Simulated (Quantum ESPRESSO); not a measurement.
# IrO2: valence-band photoemission, part 12 of 22

Wanted: projected DOS of IrO2, weighted into photoemission and X-ray emission spectra, at several levels of theory.

From the literature, measured:
- Band energy, d-band center of the valence band photoemission spectrum relative to the Fermi level: -2.78 eV (valence band photoemission, background-corrected; rutile Ir oxide reference; Centroid computed from the measured valence band spectrum; occupied states only, includes O 2p contribution, depends on background and integration range). “Sub-10-nm-sized Au@AuxIr1−x metal-core/alloy-shell nanoparticles as highly durable catalysts for acidic water splitting”, 2024, pmc:10914371.
- Spin–orbit splitting, Ir 4f core level splitting (4f5/2 - 4f7/2), approximate: 3 eV (XPS, monochromatic Al K-alpha; sintered polycrystalline pellet, fractured in vacuum; core-level 4f splitting from peak positions, not a valence band splitting). “Anomalies in the electronic structure of a 5d transition metal oxide, IrO2”, 2021, arxiv:2109.12330.

Quantum ESPRESSO 7.5; DFT, PBE, plane waves, ultrasoft GBRV pseudopotentials, scalar-relativistic (the session's first sound run).

So far. Step 11 (With a Hubbard U: bands): Of the bands kept, 4 cross the Fermi level on this path, both spins counted. Step 12 (With LDA: self-consistent run): The run ends at a pressure of -10.34 GPa, with forces up to 0.18 eV/Å.

## 13. With LDA: levels for the DOS

Level of this step: DFT, LDA, plane waves, ultrasoft GBRV pseudopotentials, scalar-relativistic (Quantum ESPRESSO).

The levels for the density of states are solved on the fixed potential, without another SCF cycle.

Input file nscf.in:

```
&control
  calculation = 'nscf'
  prefix = 'pes'
  outdir = './tmp'
  pseudo_dir = './pp'
  verbosity = 'high'
/
&system
  ibrav = 0
  nat = 6
  ntyp = 3
  ecutwfc = 40.0
  ecutrho = 200.0
  occupations = 'smearing'
  nbnd = 44
  smearing = 'fd'
  degauss = 0.00147
  nspin = 2
  starting_magnetization(1) = 0.04
  starting_magnetization(2) = -0.04
/
&electrons
  conv_thr = 3.6e-08
  mixing_beta = 0.3
  electron_maxstep = 120
  diago_full_acc = .true.
/
ATOMIC_SPECIES
Ir 192.2170 ir_lda_v1.2.uspp.F.UPF
Ir1 192.2170 ir_lda_v1.2.uspp.F.UPF
O 15.9990 o_lda_v1.2.uspp.F.UPF
CELL_PARAMETERS angstrom
 4.505100000 0.000000000 0.000000000
 0.000000000 4.505100000 0.000000000
 0.000000000 0.000000000 3.158600000
ATOMIC_POSITIONS crystal
Ir 0.500000000 0.500000000 0.500000000
Ir1 0.000000000 0.000000000 0.000000000
O 0.807700000 0.192300000 0.500000000
O 0.692300000 0.692300000 0.000000000
O 0.192300000 0.807700000 0.500000000
O 0.307700000 0.307700000 0.000000000
K_POINTS automatic
8 8 12 0 0 0
```

Started as:

```console
> OMP_NUM_THREADS=1 mpirun -n 4 pw.x -nk 4 -in nscf.in > nscf.out
```

The log of the run:

```text
[banner, memory and clock lines left out]
Program PWSCF v.7.5 starts

          URL

     Atomic positions and unit cell read from directory:
     ./tmp/pes.save/

     Message from routine setup:
     using ibrav=0 with symmetry is DISCOURAGED, use correct ibrav instead

     G-vector sticks info

     bravais-lattice index     =            0
     lattice parameter (alat)  =       8.5134  a.u.
     unit-cell volume          =     432.6135 (a.u.)^3
     number of atoms/cell      =            6
     number of atomic types    =            3
     number of electrons       =        54.00
     number of Kohn-Sham states=           44
     kinetic-energy cutoff     =      40.0000  Ry
     charge density cutoff     =     200.0000  Ry
     Exchange-correlation= SLA  PZ   NOGX NOGC
                           (   1   1   0   0   0   0   0)

     celldm(1)=   8.513405  celldm(2)=   0.000000  celldm(3)=   0.000000
     celldm(4)=   0.000000  celldm(5)=   0.000000  celldm(6)=   0.000000

     crystal axes: (cart. coord. in units of alat)
               a(1) = (   1.000000   0.000000   0.000000 )
               a(2) = (   0.000000   1.000000   0.000000 )
               a(3) = (   0.000000   0.000000   0.701117 )

     reciprocal axes: (cart. coord. in units 2 pi/alat)
               b(1) = (  1.000000  0.000000  0.000000 )
               b(2) = (  0.000000  1.000000  0.000000 )
               b(3) = (  0.000000  0.000000  1.426296 )

     PseudoPot. # 1 for Ir read from file:
     ./pp/ir_lda_v1.2.uspp.F.UPF
     Pseudo is Ultrasoft + core correction, Zval = 15.0
     Generated by new atomic code, or converted to UPF format
     Using radial grid of  983 points,  7 beta functions with:
                l(1) =   0
                l(2) =   0
                l(3) =   1
                l(4) =   1
                l(5) =   1
                l(6) =   2
                l(7) =   2
     Q(r) pseudized with  8 coefficients,  rinner =    1.400   1.400   1.400
                                                       1.400   1.400

     PseudoPot. # 2 for Ir read from file:
     ./pp/ir_lda_v1.2.uspp.F.UPF
     Pseudo is Ultrasoft + core correction, Zval = 15.0
     Generated by new atomic code, or converted to UPF format
     Using radial grid of  983 points,  7 beta functions with:
                l(1) =   0
                l(2) =   0
                l(3) =   1
                l(4) =   1
                l(5) =   1
                l(6) =   2
                l(7) =   2
     Q(r) pseudized with  8 coefficients,  rinner =    1.400   1.400   1.400
                                                       1.400   1.400

     PseudoPot. # 3 for O  read from file:
     ./pp/o_lda_v1.2.uspp.F.UPF
     Pseudo is Ultrasoft + core correction, Zval =  6.0
     Generated by new atomic code, or converted to UPF format
     Using radial grid of  737 points,  5 beta functions with:
                l(1) =   0
                l(2) =   0
                l(3) =   1
                l(4) =   1
                l(5) =   2
     Q(r) pseudized with  8 coefficients,  rinner =    0.900   0.900   0.900
                                                       0.900   0.900

     atomic species   valence    mass     pseudopotential
     Ir               15.00   192.21700     Ir( 1.00)
     Ir1              15.00   192.21700     Ir( 1.00)
     O                 6.00    15.99900     O ( 1.00)

     Starting magnetic structure
     atomic species   magnetization
     Ir              0.040
     Ir1            -0.040
     O               0.000

      8 Sym. Ops., with inversion, found

                                    s                        frac. trans.

      isym =  1     identity

 cryst.   s( 1) = (     1          0          0      )
                  (     0          1          0      )
                  (     0          0          1      )

 cart.    s( 1) = (  1.0000000  0.0000000  0.0000000 )
                  (  0.0000000  1.0000000  0.0000000 )
                  (  0.0000000  0.0000000  1.0000000 )

      isym =  2     180 deg rotation - cart. axis [0,0,1]

 cryst.   s( 2) = (    -1          0          0      )
                  (     0         -1          0      )
                  (     0          0          1      )

 cart.    s( 2) = ( -1.0000000  0.0000000  0.0000000 )
                  (  0.0000000 -1.0000000  0.0000000 )
                  (  0.0000000  0.0000000  1.0000000 )

      isym =  3     180 deg rotation - cart. axis [1,1,0]

 cryst.   s( 3) = (     0          1          0      )
                  (     1          0          0      )
                  (     0          0         -1      )

 cart.    s( 3) = (  0.0000000  1.0000000  0.0000000 )
                  (  1.0000000  0.0000000  0.0000000 )
                  (  0.0000000  0.0000000 -1.0000000 )

      isym =  4     180 deg rotation - cart. axis [1,-1,0]

 cryst.   s( 4) = (     0         -1          0      )
                  (    -1          0          0      )
                  (     0          0         -1      )

 cart.    s( 4) = (  0.0000000 -1.0000000  0.0000000 )
                  ( -1.0000000  0.0000000  0.0000000 )
                  (  0.0000000  0.0000000 -1.0000000 )

      isym =  5     inversion

 cryst.   s( 5) = (    -1          0          0      )
[...]
cart.    s( 5) = ( -1.0000000  0.0000000  0.0000000 )
[...]
isym =  6     inv. 180 deg rotation - cart. axis [0,0,1]

 cryst.   s( 6) = (     1          0          0      )
[...]
cart.    s( 6) = (  1.0000000  0.0000000  0.0000000 )
[...]
isym =  7     inv. 180 deg rotation - cart. axis [1,1,0]

 cryst.   s( 7) = (     0         -1          0      )
                  (    -1          0          0      )
                  (     0          0          1      )

 cart.    s( 7) = (  0.0000000 -1.0000000  0.0000000 )
                  ( -1.0000000  0.0000000  0.0000000 )
                  (  0.0000000  0.0000000  1.0000000 )

      isym =  8     inv. 180 deg rotation - cart. axis [1,-1,0]

 cryst.   s( 8) = (     0          1          0      )
                  (     1          0          0      )
                  (     0          0          1      )

 cart.    s( 8) = (  0.0000000  1.0000000  0.0000000 )
                  (  1.0000000  0.0000000  0.0000000 )
                  (  0.0000000  0.0000000  1.0000000 )

   Cartesian axes

     site n.     atom                  positions (alat units)
         1        Ir     tau(   1) = (   0.5000000   0.5000000   0.3505583  )
         2        Ir1    tau(   2) = (   0.0000000   0.0000000   0.0000000  )
         3        O      tau(   3) = (   0.8077000   0.1923000   0.3505583  )
[...]
1.0000   1.0000   1.0000   1.0000   1.0000   1.0000   1.0000   1.0000
     1.0000   1.0000   1.0000   1.0000   1.0000   1.0000   1.0000   1.0000
     1.0000   1.0000   1.0000   1.0000   1.0000   1.0000   1.0000   1.0000
     1.0000   1.0000   1.0000   0.0000   0.0000   0.0000   0.0000   0.0000
     0.0000   0.0000   0.0000   0.0000   0.0000   0.0000   0.0000   0.0000
     0.0000   0.0000   0.0000   0.0000

          k = 0.0000 0.0000 0.1189 (  1844 PWs)   bands (ev):

   -36.6931 -36.6928 -36.5742 -36.5582 -36.4321 -36.4318  -7.2106  -5.9747
    -4.9281  -4.9275   3.8612   4.0768   5.6915   5.6917   5.7714   8.1912
     8.7901   8.7901   9.5810  10.2269  10.2270  11.2222  11.3870  11.3994
    11.5438  11.7433  11.7433  14.6197  14.8736  17.5675  17.5677  18.0520
    19.2013  22.2242  22.2243  24.3043  24.3112  25.4192  26.4545  26.6386
    28.3924  28.5591  29.7041  29.9788

     occupation numbers
     1.0000   1.0000   1.0000   1.0000   1.0000   1.0000   1.0000   1.0000
[...]
0.0000   0.0000   0.0000   0.0000

          k = 0.0000 0.0000 0.2377 (  1852 PWs)   bands (ev):

[...]
27.6660  28.3714  29.2525  29.6775

     occupation numbers
[...]
0.0000   0.0000   0.0000   0.0000

          k = 0.0000 0.0000 0.3566 (  1848 PWs)   bands (ev):

[...]
26.9403  28.1346  29.0079  29.2122

     occupation numbers
[...]
0.0000   0.0000   0.0000   0.0000

          k = 0.0000 0.0000 0.4754 (  1852 PWs)   bands (ev):

[...]
26.8695  27.8824  28.6705  28.6706

     occupation numbers
[...]
0.0000   0.0000   0.0000   0.0000

          k = 0.0000 0.0000 0.5943 (  1852 PWs)   bands (ev):

[...]
27.1023  27.6225  28.1773  28.1774

     occupation numbers
[...]
0.0000   0.0000   0.0000   0.0000

          k = 0.0000 0.0000-0.7131 (  1828 PWs)   bands (ev):

[...]
27.3589  27.3591  27.9484  27.9486

     occupation numbers
[...]
0.0000   0.0000   0.0000   0.0000

          k = 0.0000 0.1250 0.0000 (  1849 PWs)   bands (ev):

[...]
28.4656  28.8107  30.1303  30.1468

     occupation numbers
[...]
0.0000   0.0000   0.0000   0.0000

          k = 0.0000 0.1250 0.1189 (  1847 PWs)   bands (ev):

[...]
occupation numbers
[...]
k = 0.0000 0.1250 0.2377 (  1853 PWs)   bands (ev):

[...]
occupation numbers
[...]
k = 0.0000 0.1250 0.3566 (  1862 PWs)   bands (ev):

[...]
occupation numbers
[...]
k = 0.0000 0.1250 0.4754 (  1843 PWs)   bands (ev):

[...]
occupation numbers
[...]
k = 0.0000 0.1250 0.5943 (  1850 PWs)   bands (ev):

[...]
occupation numbers
[...]
k = 0.0000 0.1250-0.7131 (  1846 PWs)   bands (ev):

[...]
occupation numbers
[...]
k = 0.0000 0.2500 0.0000 (  1847 PWs)   bands (ev):

[...]
occupation numbers
[...]
k = 0.0000 0.2500 0.1189 (  1857 PWs)   bands (ev):

[...]
occupation numbers
[...]
k = 0.0000 0.2500 0.2377 (  1853 PWs)   bands (ev):

[...]
k = 0.0000 0.2500 0.3566 (  1856 PWs)   bands (ev):

[...]
k = 0.0000 0.2500-0.7131 (  1848 PWs)   bands (ev):

[...]
k = 0.0000 0.3750-0.7131 (  1860 PWs)   bands (ev):

[...]
k = 0.0000-0.5000 0.0000 (  1826 PWs)   bands (ev):

[...]
k = 0.0000-0.5000 0.1189 (  1828 PWs)   bands (ev):

[...]
k = 0.0000-0.5000 0.2377 (  1848 PWs)   bands (ev):

[...]
k = 0.0000-0.5000 0.3566 (  1858 PWs)   bands (ev):

[...]
k = 0.0000-0.5000 0.4754 (  1852 PWs)   bands (ev):

[...]
k = 0.0000-0.5000 0.5943 (  1862 PWs)   bands (ev):

[...]
k = 0.0000-0.5000-0.7131 (  1868 PWs)   bands (ev):

[...]
k = 0.1250 0.1250-0.7131 (  1850 PWs)   bands (ev):

[...]
k = 0.1250 0.2500-0.7131 (  1852 PWs)   bands (ev):

[...]
k = 0.1250 0.3750-0.7131 (  1858 PWs)   bands (ev):

[...]
k = 0.1250-0.5000 0.0000 (  1836 PWs)   bands (ev):

[...]
k = 0.1250-0.5000 0.1189 (  1828 PWs)   bands (ev):

[...]
k = 0.1250-0.5000 0.2377 (  1838 PWs)   bands (ev):

[...]
k = 0.1250-0.5000 0.3566 (  1852 PWs)   bands (ev):

[...]
k = 0.1250-0.5000 0.4754 (  1852 PWs)   bands (ev):

[...]
k = 0.1250-0.5000 0.5943 (  1868 PWs)   bands (ev):

[...]
k = 0.1250-0.5000-0.7131 (  1864 PWs)   bands (ev):

[...]
[... cut ...]
  1.0000   1.0000   1.0000
[...]
k = 0.1250 0.1250-0.7131 (  1850 PWs)   bands (ev):

[...]
k = 0.1250 0.2500 0.4754 (  1854 PWs)   bands (ev):

[...]
k = 0.1250 0.2500 0.5943 (  1848 PWs)   bands (ev):

[...]
k = 0.1250 0.2500-0.7131 (  1852 PWs)   bands (ev):

[...]
k = 0.1250 0.3750 0.0000 (  1829 PWs)   bands (ev):

[...]
k = 0.1250 0.3750 0.1189 (  1843 PWs)   bands (ev):

[...]
k = 0.1250 0.3750 0.2377 (  1844 PWs)   bands (ev):

[...]
k = 0.1250 0.3750 0.3566 (  1850 PWs)   bands (ev):

[...]
occupation numbers
[...]
k = 0.1250 0.3750 0.4754 (  1859 PWs)   bands (ev):

[...]
occupation numbers
[...]
k = 0.1250 0.3750 0.5943 (  1853 PWs)   bands (ev):

[...]
occupation numbers
[...]
k = 0.1250 0.3750-0.7131 (  1858 PWs)   bands (ev):

[...]
occupation numbers
[...]
k = 0.1250-0.5000 0.0000 (  1836 PWs)   bands (ev):

[...]
28.2020  28.2021  30.9917  30.9918

     occupation numbers
[...]
0.0000   0.0000   0.0000   0.0000

          k = 0.1250-0.5000 0.1189 (  1828 PWs)   bands (ev):

[...]
28.0812  28.0812  30.3429  30.3430

     occupation numbers
[...]
0.0000   0.0000   0.0000   0.0000

          k = 0.1250-0.5000 0.2377 (  1838 PWs)   bands (ev):

[...]
27.8543  27.8543  29.7134  29.7134

     occupation numbers
[...]
0.0000   0.0000   0.0000   0.0000

          k = 0.1250-0.5000 0.3566 (  1852 PWs)   bands (ev):

[...]
27.9114  27.9115  29.1135  29.1135

     occupation numbers
[...]
1.0000   1.0000   1.0000   1.0000   1.0000   1.0000   1.0000   1.0000
     1.0000   1.0000   1.0000   1.0000   1.0000   1.0000   1.0000   1.0000
     1.0000   1.0000   0.9954   0.9954   0.0000   0.0000   0.0000   0.0000
     0.0000   0.0000   0.0000   0.0000   0.0000   0.0000   0.0000   0.0000
     0.0000   0.0000   0.0000   0.0000

          k = 0.1250-0.5000 0.4754 (  1852 PWs)   bands (ev):

   -36.6906 -36.6901 -36.6392 -36.6389 -36.4227 -36.4222  -5.9026  -5.9023
    -5.4606  -5.4604   5.3613   5.3615   5.7617   5.7618   6.6211   6.6213
     8.0968   8.0970   8.6445   8.6447   9.9664   9.9665  11.6988  11.6989
    12.3661  12.3663  13.8383  13.8385  15.2571  15.2571  17.8167  17.816
```

Elapsed: 76 s, on 4 MPI ranks of Arm Neoverse V2, shared host; 5 min of CPU time.

Numbers from this step:

* Fermi energy: 13.68 eV

(Part 12 of 22 ends here.)

[Logs are printed without paths, hosts, clocks, repeated set-up lines and the standing remarks that a program may print on its own settings, such as how far it seeks lower states.]

[Hosts, paths, dates, database ids (printed as entryN), source tags and the programs' standing remarks are cut or masked in the printed files.]

[Maps of the electrostatic potential energy from the unnamed code leave out the sawtooth potential of an applied field or a dipole correction, so their vacuum need not be flat; work functions include it.]

[Peak lists hold at most the 14 tallest peaks of each spectrum; further lines can be left out.]
